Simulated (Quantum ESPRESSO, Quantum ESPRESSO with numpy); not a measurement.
# CuCl: |S| of holes against n = N_ionised, fitted and tested on a withheld row

System: CuCl, 1 Cu and 1 Cl in the cell, space group F-43m. Cell as run: a = 3.678, b = 3.678, c = 3.678 Å, angles 60.0, 60.0, 60.0°, 2 atoms. From the study “What limits the mobility in CuCl”.

Method: DFT LDA, scalar-relativistic, plane waves, GBRV ultrasoft pseudopotentials (Quantum ESPRESSO 7.5). Settings shared by all rows: cutoff 45 Ry, fixed occupations. The continuum model cannot tell whether a carrier traps itself on a few atoms, as holes do in many halides and oxides. Two models stand side by side: the polaron model dresses the carrier and counts polar modes alone, while the relaxation-time model keeps the bare mass and adds acoustic and impurity scattering, so their mobilities need not agree. Hellwarth's formula also reads low where kT is well under the phonon energy, by about 3kT/2ħω. These are closed-form models on parabolic, isotropic bands, good for trends.

Parabolic valleys; elastic rates added, polar scattering with in-scattering (Rode's ladder).

The table, with one value held back:

| n = N_ionised (cm⁻³) | \|S\| of holes (μV/K) |
| --- | --- |
| 1.000e15 | 1233 |
| 1.000e16 | 1036 |
| 1.000e17 | ? |
| 1.000e18 | 659 |
| 1.000e19 | 478 |
| 1.000e20 | 270 |

Q: Fit the rows given and predict the |S| of holes at n = N_ionised = 1.000e17 cm⁻³.

**Law.** For a non-degenerate semiconductor the Seebeck coefficient moves by (k/e) ln 10 = 198 μV/K for each decade of carriers, a straight line in log10 n. Only rows with |S| over 200 μV/K (a picked bound, near the onset of degeneracy) and past any maximum of |S| are used. In symbols, S = c0 + c1 log10 n, with |S| of holes in μV/K.

**Fit.** Least squares on 5 rows: the means are 17.6 for log10 n and 735.2 for the value; the sums about the means are Sxx = 17.2 and Sxy = -3282.6. So c1 = Sxy/Sxx = -190.85 and c0 = 735.2 − c1 × 17.6 = 4094.14.

| n = N_ionised (cm⁻³) | log10 n | computed | fit | computed − fit |
| --- | --- | --- | --- | --- |
| 1.000e15 | 15 | 1233 | 1231.4 | 1.6 |
| 1.000e16 | 16 | 1036 | 1040.5 | -4.5 |
| 1.000e18 | 18 | 659 | 658.8 | 0.2 |
| 1.000e19 | 19 | 478 | 468.0 | 10.0 |
| 1.000e20 | 20 | 270 | 277.1 | -7.1 |

The slope is -191 μV/K a decade, 96 % of the non-degenerate 198.

**Prediction.** At n = N_ionised = 1.000e17 cm⁻³, log10 n = 17, so the law predicts 849.7 μV/K. The computed value is 842 μV/K, 7.7 below the prediction (0.9 % of it). The row lies between fitted rows, so this is an interpolation. The miss is 1.3 times the rms residual of the fit, 5.9.

Wall times in the study that this comes from, which may hold more runs than are used here (LDA, CuCl, 2 atoms, cutoff 45 Ry), on shared hosts:

| program | run | k-mesh | dense mesh | hardware | runs | wall time |
| --- | --- | --- | --- | --- | --- | --- |
| Quantum ESPRESSO's pw.x | SCF | 6×6×6 | – | 4 MPI ranks of Intel Xeon Platinum 8488C (Sapphire Rapids) | 3 | 4.2 to 5.1 s each |
| Quantum ESPRESSO's pw.x | cell relaxation | 12×12×12 | – | 4 MPI ranks of Intel Xeon Platinum 8488C (Sapphire Rapids) | 1 | 3.5 min |
| Quantum ESPRESSO's pw.x | SCF | 12×12×12 | – | 4 MPI ranks of Intel Xeon Platinum 8488C (Sapphire Rapids) | 1 | 20 s |
| Quantum ESPRESSO's pw.x | states at fixed density | 22×22×22 | 22×22×22 | 4 MPI ranks of Intel Xeon Platinum 8488C (Sapphire Rapids) | 1 | 61 s |
| Quantum ESPRESSO's pw.x | bands at fixed density | – | – | 4 MPI ranks of Intel Xeon Platinum 8488C (Sapphire Rapids) | 8 | 1.8 to 7.6 s each |
| Quantum ESPRESSO's pw.x | relaxation of atoms | 6×6×6 | – | 4 MPI ranks of Intel Xeon Platinum 8488C (Sapphire Rapids) | 4 | 14 to 48 s each |
| Quantum ESPRESSO's ph.x | phonons by linear response | 12×12×12 | – | 4 MPI ranks of Intel Xeon Platinum 8488C (Sapphire Rapids) | 1 | 7.1 min |
| Quantum ESPRESSO's dynmat.x | zone-centre modes, IR and Raman | 12×12×12 | – | 1 thread of Intel Xeon Platinum 8488C (Sapphire Rapids) | 2 | 0.64 to 0.66 s each |

Each time is that of one step. Some steps read the files of earlier runs, which need not all be listed here.

[Hosts, paths, dates, database ids (printed as entryN), source tags and the programs' standing remarks are cut or masked in the printed files.]
